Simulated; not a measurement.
# Na_i (void) in Si3N4 (P6_3/m), charge +1, part 2 of 2

Aim: the structure, spin and electronic states of Na_i (void) in Si3N4 (P6_3/m) with charge +1. The model is a cell of 126 host atoms with 1 Na put in.

Plane-wave PAW DFT, PBEsol; relaxation and single points of a defect supercell at fixed charge in a uniform background.

So far: Set-up; Relaxation, PBEsol.

**3. Levels and charges at this geometry**

Level of this step: plane-wave PAW DFT, PBEsol; single point of a charged defect supercell on the structure relaxed with PBEsol; PAW set soft_1.

Defect states can disperse in a cell of this size, so the energy is taken again at a 2×2×2 shifted mesh, on the relaxed structure. This run also reports how far each state near the gap is spread.

The sampling is now a 2×2×2 shifted mesh.

Input file qp1.point/input.yaml:

```yaml
crystal:
  checkpoint: "../qp1.relax.run"
  host: checkpoint
total_charge: 1
basis:
  ecutwfc: 420
  xc_grid: 2
hamiltonian:
  xc: pbesol
  pseudopotentials: { kind: paw, paw: { folder: soft_1 }, xc_functional: pbe }
kpoints:
  mp_grid: { grid: [2, 2, 2], shift: [0.5, 0.5, 0.5] }
scf:
  occupations: { method: fermi_dirac, width: 0.01 }
  max_iter: 80
output:
  forces: true
  eigenvalues: true
  charged_corrections:
    epsilon: [4.29, 4.29, 4.37]
    static_epsilon: [8.29, 8.29, 8.25]
    defect_position: [0.0, 1.0, 0.666667]
  eigenstates: { localisation: true }
  populations: true
  band_densities: [{ bands: [v1, v1] }, { bands: [c1, c1] }]
  write_density: true
  write_potential: true
  volumetric_format: npy
checkpoint:
  read: "../qp1.relax.run"
  write: "../qp1.point.run"
  compress: false
  write_wavefunctions: false
  write_every: 100000
```

On the command line:

```
> dft run input.yaml --threads 4 --pin off --max-ram 15073MiB --backend cpu --events-out ev --progress --plain --runs-dir out
```

Numbers of over 12 decimals in the logs are rounded to 6 here.

The log of the run:

```text
[...]
crystal.checkpoint: the structure is that of <dir>, a `relax` run, at its step 5: its result, under pbesol at a charge of 1 e; 127 atoms read, 0 with a starting moment; crystal.structure_sha256 for this input is
[...]
Crystal: 127 atoms, lattice volume = 1318.628 Å³
Basis set: ecut = 420 eV, 25805 PW (Γ), exchange–correlation on 180×180×120 points (8 copies of the dense FFT grid, shifted against one another)
Bands: 419, of which v1, the nominal top of the filled ones, is band 292 counted from 1 (291 counted from 0)
Symmetry: 1 space group operations
[...]
k-points: 4 of 8 (time reversal used)
[...]
SCF iter   4: F=-62450.462490 eV  HF=-62450.462490 eV  |F-HF|=2.37e-8  |Δ(HF+E_count)|=   5.41e-8  Δρ=1.06e-6  dr2=2.47e-8  ethr=1.71e-11  ⟨swp⟩=14.5  Hψ=10957  notcnv=0
SCF 1 converged in 4 iterations: F = -62450.462490 eV  dr2 = 2.47e-8
[...]
SCF converged after 4 iterations
Free energy (F): -62450.462490 eV
[...]
Internal energy: -62450.462490 eV  (E = F + TS)
E sigma→0 (E₀):  -62450.462490 eV
Fermi energy:    10.426227 eV
[...]
--- Forces (eV/Å), atoms counted from 1 ---
  atom   1  Si     0.00293608    -0.00013087     0.00097195
  atom   2  Si     0.00143641     0.00092355     0.00122589
  [... 40 atoms left out ...]
  atom  43  Si     0.00471660    -0.00698743    -0.00121293
  [... 13 atoms left out ...]
  atom  57  Si    -0.00341332    -0.00095775    -0.00146296
  [... 11 atoms left out ...]
  atom  69  N      0.00008666     0.00295951    -0.00155582
  [... 6 atoms left out ...]
  atom  76  N     -0.00081939    -0.00143974     0.00093790
  [... 7 atoms left out ...]
  atom  84  N      0.00350887    -0.00049095     0.00243755
  [... 8 atoms left out ...]
  atom  93  Si    -0.00401974    -0.00548812    -0.00107959
  [... 18 atoms left out ...]
  atom 112  N      0.00005649     0.00183447    -0.00257158
  [... 4 atoms left out ...]
  atom 117  N      0.00253287    -0.00219339    -0.00221797
  [... 3 atoms left out ...]
  atom 121  N      0.00392146    -0.00123048    -0.00227186
  [... 5 atoms left out ...]
  atom 127  Na    -0.00830112    -0.00804979     0.00120425
  max |Σ_I F_I| component: 2.97e-5 eV/Å
[...]
F Makov-Payne    = n/a  (the rows are of the electrons' constant alone; dft place-levels tells what screens the charge)
[...]
--- Band table (eV) ---
[...]
[... further k-points left out ...]
--- Löwdin populations: 127 sites ---
  site symbol       q [e]
     0     Si      2.6414
     1     Si      2.6394
  [... 40 atoms left out ...]
    42     Si      2.6797
  [... 13 atoms left out ...]
    56     Si      2.6796
  [... 11 atoms left out ...]
    68      N      5.9184
  [... 6 atoms left out ...]
    75      N      5.9185
  [... 7 atoms left out ...]
    83      N      5.9184
  [... 8 atoms left out ...]
    92     Si      2.6788
  [... 18 atoms left out ...]
   111      N      5.9179
  [... 4 atoms left out ...]
   116      N      5.9178
  [... 3 atoms left out ...]
   120      N      5.9179
  [... 5 atoms left out ...]
   126     Na      8.1669
  spilling = 0.013841 (of n_electrons = 584.000000)
--- Band densities, each state counted as filled ---
  window                                       electrons  max residual (eV)  cut levels
  bands: [v1, v1]                               2.000000             2.3e-9           0
  bands: [c1, c1]                               2.000000             1.2e-4           0
```

Run time: 4.1 min. Hardware: 4 threads of Arm Neoverse V1, shared host; peak memory 8.9 GiB.

In the SCF lines HF is the Harris–Foulkes energy and dr2 the Hartree energy of the density residual, in eV; the loop may stop once dr2 is under the threshold and the program's other checks hold. Hψ counts applications of the Hamiltonian.

Under PBEsol at a 2×2×2 shifted mesh the largest force component on this structure is 0.01 eV/Å.

States next to the filling edge at the first k-point, on the run's own zero (eigenstates.tsv). The participation number counts the atoms that a state is spread over, of 127; bands count from 0.

```csv
spin,band,energy (eV),occupation,participation,largest share on,share
both,286,7.719,2.00,60.2,N125,0.03
both,287,7.734,2.00,57.3,N36,0.03
both,288,7.878,2.00,33.5,N20,0.06
both,289,7.879,2.00,33.6,N22,0.06
both,290,7.945,2.00,76.2,N24,0.02
both,291,8.002,2.00,58.8,N106,0.03
both,292,12.764,0.00,95.7,Si57,0.02
both,293,12.796,0.00,99.0,Si52,0.02
both,294,12.841,0.00,99.6,Si59,0.01
both,295,13.031,0.00,60.6,Si88,0.03
both,296,13.089,0.00,95.5,Si57,0.02
```

Under PBEsol at the first k-point of a 2×2×2 shifted mesh, the highest filled state is spread over 59 of 127 atoms, and the lowest empty one, 4.76 eV above it, is spread over 96 of 127 atoms.

Valence electrons by atom (Löwdin), nearest atoms first, with the excess over far atoms of the same element, which can also hold differences between inequivalent host sites (the log counts sites from 0):

```csv
atom,distance from the centre (Å),electrons,excess
Na127,0.02,8.167,-
N117,2.48,5.918,0.018
N112,2.49,5.918,0.018
N69,2.49,5.918,0.018
N84,2.49,5.918,0.018
N121,2.49,5.918,0.018
N76,2.49,5.919,0.019
Si93,2.84,2.679,0.040
```

Smooth density of the highest filled band in the ac plane at fractional y = 0.000, through the centre, with atoms of Si and N and Na within 0.45 Å of it.

Values in units of 1e-2 Å⁻³, 13 rows by 16 columns, each cell a mean:
```
0.0 0.0 0.0 0.0 0.1 0.2 0.1 0.0 0.0 0.1 3.3 1.1 0.1 0.0 0.0 0.0
0.0 0.0 0.0 0.0 0.2 0.7 0.1 0.0 0.0 0.1 3.3 1.2 0.1 0.0 0.0 0.0
0.0 0.0 0.0 0.0 0.6 4.8 0.4 0.0 0.0 0.1 0.5 0.3 0.0 0.0 0.0 0.0
0.0 0.0 0.0 0.0 0.5 4.4 0.3 0.0 0.0 0.0 0.3 0.2 0.0 0.0 0.0 0.0
0.0 0.0 0.0 0.0 0.3 1.2 0.2 0.0 0.0 0.2 4.1 1.4 0.1 0.0 0.0 0.0
0.0 0.0 0.0 0.0 0.1 0.2 0.0 0.0 0.0 0.1 3.9 1.0 0.0 0.0 0.0 0.0
0.0 0.0 0.0 0.0 0.5 3.0 0.3 0.0 0.0 0.1 1.7 0.8 0.1 0.0 0.0 0.0
0.0 0.0 0.0 0.0 0.3 3.6 0.2 0.0 0.0 0.0 0.1 0.1 0.0 0.0 0.0 0.0
0.0 0.0 0.0 0.0 0.5 2.2 0.3 0.0 0.0 0.1 1.2 0.6 0.0 0.0 0.0 0.0
0.0 0.0 0.1 0.0 0.1 0.2 0.0 0.0 0.0 0.0 2.1 0.6 0.0 0.0 0.0 0.0
0.0 0.0 0.0 0.0 0.2 0.9 0.2 0.0 0.0 0.1 1.8 0.7 0.0 0.0 0.0 0.0
0.0 0.0 0.0 0.0 0.2 2.4 0.2 0.0 0.0 0.0 0.2 0.1 0.0 0.1 0.1 0.0
0.0 0.0 0.0 0.0 0.4 2.4 0.2 0.0 0.0 0.1 0.8 0.4 0.0 0.0 0.0 0.0
```
Columns run along a (13.2 Å), rows up along c (8.7 Å). Atoms in or near the plane, at fractional coordinates: Si at (0.21, 0.08), Si at (0.79, 0.25), N at (0.67, 0.25), N at (0.33, 0.08), Si at (0.21, 0.42), Si at (0.78, 0.58), N at (0.66, 0.58), N at (0.33, 0.42), Si at (0.22, 0.75), Si at (0.79, 0.92), N at (0.67, 0.92), N at (0.34, 0.75), Na at (0.00, 0.66).

Smooth density of the lowest empty band in the ac plane at fractional y = 0.000, through the centre, with atoms of Si and N and Na within 0.45 Å of it.

Values in units of 1e-2 Å⁻³, 13 rows by 16 columns, each cell a mean:
```
0.0 0.0 0.1 0.8 0.5 0.0 0.1 0.1 0.0 0.1 0.1 0.2 0.5 0.4 0.1 0.0
0.0 0.0 0.2 0.9 0.5 0.0 0.1 0.1 0.0 0.1 0.1 0.2 0.7 0.5 0.1 0.0
0.0 0.1 0.5 0.8 0.3 0.1 0.1 0.1 0.1 0.1 0.0 0.3 1.0 0.3 0.1 0.0
0.0 0.1 0.5 0.6 0.2 0.1 0.1 0.1 0.1 0.1 0.0 0.3 0.9 0.2 0.0 0.0
0.0 0.0 0.3 1.0 0.5 0.0 0.1 0.1 0.0 0.1 0.1 0.2 0.9 0.6 0.2 0.0
0.0 0.0 0.1 0.8 0.5 0.0 0.1 0.1 0.0 0.1 0.1 0.2 0.4 0.5 0.2 0.0
0.0 0.1 0.4 1.0 0.4 0.1 0.1 0.1 0.1 0.1 0.1 0.3 1.1 0.4 0.1 0.0
0.0 0.1 0.4 0.4 0.1 0.2 0.1 0.0 0.1 0.1 0.0 0.3 0.8 0.2 0.0 0.0
0.0 0.0 0.3 0.9 0.4 0.1 0.1 0.1 0.0 0.1 0.1 0.3 0.9 0.5 0.1 0.0
0.0 0.0 0.1 0.6 0.4 0.0 0.1 0.1 0.0 0.1 0.1 0.1 0.3 0.4 0.1 0.0
0.0 0.0 0.3 0.9 0.4 0.0 0.1 0.1 0.0 0.1 0.1 0.2 0.8 0.5 0.1 0.0
0.0 0.1 0.4 0.4 0.2 0.1 0.1 0.0 0.1 0.1 0.0 0.2 0.7 0.2 0.0 0.0
0.0 0.1 0.4 0.8 0.3 0.1 0.1 0.1 0.1 0.1 0.1 0.3 0.9 0.3 0.0 0.0
```
Columns run along a (13.2 Å), rows up along c (8.7 Å). Atoms in or near the plane, at fractional coordinates: Si at (0.21, 0.08), Si at (0.79, 0.25), N at (0.67, 0.25), N at (0.33, 0.08), Si at (0.21, 0.42), Si at (0.78, 0.58), N at (0.66, 0.58), N at (0.33, 0.42), Si at (0.22, 0.75), Si at (0.79, 0.92), N at (0.67, 0.92), N at (0.34, 0.75), Na at (0.00, 0.66).

Valence density in the ac plane at fractional y = 0.000, through the centre, with atoms of Si and N and Na within 0.45 Å of it. It is the smooth field of the valence electrons, not physical close to the nuclei.

Ten steps, logarithmic in the rise over the least value, from '0' (0 e/Å³) to '9' (19 e/Å³), each cell a mean:
```
0000112211112110000001245543211210000
0000112110001000000001356653211110000
0000112211111110000001246653211210000
0000112211223321000001234432112210000
0000112112345531000000112211112210000
1100111112456642100000000000112211001
7510112112456542100000011111112211026
9720112212234421000000123321112211159
9720112211112210000001245543211211148
5310112110001000000001356653211211014
1000112111111100000001356643211210000
0000112211223221000001234432112210000
0000112112355531000000112211112210000
0000111113466642100000000000112210000
0000111112456542100000011111112210000
0000112112234421000000123321112210000
0000112211112110000001245543211210000
0000112110000000000001356653211110000
0000112211111100000001246643211210000
0000112211223321000001134432112210000
0000112112355531000000112211112210000
0000111113466642100000001100112210000
0000111112456542100000011111112210000
0000112112234421000000123321112210000
```
Columns run along a (13.2 Å), rows up along c (8.7 Å). Atoms in or near the plane, at fractional coordinates: Si at (0.21, 0.08), Si at (0.79, 0.25), N at (0.67, 0.25), N at (0.33, 0.08), Si at (0.21, 0.42), Si at (0.78, 0.58), N at (0.66, 0.58), N at (0.33, 0.42), Si at (0.22, 0.75), Si at (0.79, 0.92), N at (0.67, 0.92), N at (0.34, 0.75), Na at (0.00, 0.66).

From the caveats of place-levels on the PBEsol run of this state at a 2×2×2 shifted mesh, each cut to its opening words:

- charge +1: how wide its charge is, is not read beside other atoms or cores, and a band state would take no correction

**4. What came out**

```json
{
 "charge": "+1",
 "total moment": "none, the run has no spin polarisation",
 "energy gained in the first finished relaxation of this state as set up": "4.79 eV, from the start as set up",
 "largest displacement from the places given at the start": "0.06 Å",
 "neighbours of Na127": "N 2.48, N 2.48, N 2.48, N 2.49, N 2.49, N 2.49 Å",
 "highest filled state at the first k-point": "spread over 59 of 127 atoms",
 "lowest empty state at the first k-point": "4.76 eV above it, spread over 96 of 127 atoms"
}
```

In words: At charge +1 the cell relaxes by 4.79 eV from its start (a figure that depends in part on that start) in its first finished relaxation; after the last one (PBEsol) atoms stand up to 0.06 Å from the places given at the start; at the first k-point the highest filled state is spread over 59 of 127 atoms and the lowest empty one lies 4.76 eV above it. place-levels (PBEsol) holds charge +1 at 0 μB, and puts (+1/0) at 4.22 eV (with band filling) above the valence top, with a gap of 4.19 eV. The energy fell by 4.792 eV from the randomly displaced start; against the sites as typed, Si52 ends farthest off, by 0.06 Å, once the mean shift is taken out. Against a neutral run at the same places, place-levels reads the difference in charge as wide (3.73 Å where it is widest against the cell, wide from 1.51 Å); the carrier so read can be that of either run. Keep in mind: the images are only 8.7 Å apart; PBEsol makes the gap too small and tends to spread out bound carriers.

[Logs are printed without paths, hosts, clocks, repeated set-up lines and the standing remarks that a program may print on its own settings, such as how far it seeks lower states.]

[Hosts, paths, dates, database ids (printed as entryN), source tags and the programs' standing remarks are cut or masked in the printed files.]

[A defect's name tells the site on which it was built; relaxed atoms can leave that site.]

[For some hosts the program warned that the k-mesh of the response run may be too coarse for force constants and the static dielectric constant; such warnings are not shown here.]
